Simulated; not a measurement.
In doubt: one-shot GW on d or f shells is unsure, so the values of those runs are not to be relied on.

Planning a GW calculation on Ag2S (P2_1/c).

```
Ag S
1.0
     4.23100    0.00000    0.00000
     0.00000    6.93000    0.00000
    -2.93022    0.00000    7.75526
Ag S
8 4
Direct
  0.45620 0.98310 0.69250
  0.54380 0.48310 0.80750
  0.54380 0.01690 0.30750
  0.45620 0.51690 0.19250
  0.85350 0.67870 0.56380
  0.14650 0.17870 0.93620
  0.14650 0.32130 0.43620
  0.85350 0.82130 0.06380
  0.23880 0.76200 0.86940
  0.76120 0.26200 0.63060
  0.76120 0.23800 0.13060
  0.23880 0.73800 0.36940
```

The cell and positions come from the Crystallography Open Database and are kept as given unless a step says otherwise. PAW set soft_2, made with PBE.

Runs so far (start LDA, default PAW files, 4×2×2 mesh). Times are wall times on 1 × NVIDIA H100 80GB HBM3 (shared by 6 runs) with 3 threads of AMD EPYC 7R13 (Zen 3), shared host, good to a factor of about two.

| bands summed | cutoff (eV) | gap on the mesh (eV) | time |
| --- | --- | --- | --- |
| 259 | 48 | 0.957 | 18 s |
| 573 | 96 | 0.974 | 27 s |

**Question.** What should the next rung give, with 1133 bands and screening to 160 eV, and where is the limit?

The error falls about as one over the bands when the cutoff rises with them. A line through the two highest rungs given predicts 0.981 eV; the run gave 0.978 eV, close to it. The two highest rungs put the limit near 0.983 eV, the pair below near 0.988 eV; their difference is a rough measure of what is unsettled in bands and cutoff; the mesh is a separate error.

Gaps are over the mesh's points; an edge off the mesh would be missed. Limits: not at the basis limit; d shell near the gap, gap tends to lie low; no spin-orbit coupling; coarse k mesh.

[Paths, hosts, dates, memory and timing lines, banners, echoed tables and standing remarks are left out of the program output.]

[Logs are printed without paths, hosts, clocks, repeated set-up lines and the standing remarks that a program may print on its own settings, such as how far it seeks lower states.]

[Runs of the session that timed out or met a known fault of the program may be left out.]

[Cells called generated may have been cut or substituted from an entry of the Crystallography Open Database or the Materials Project.]

[Hosts, paths, dates, database ids (printed as entryN), source tags and the programs' standing remarks are cut or masked in the printed files.]
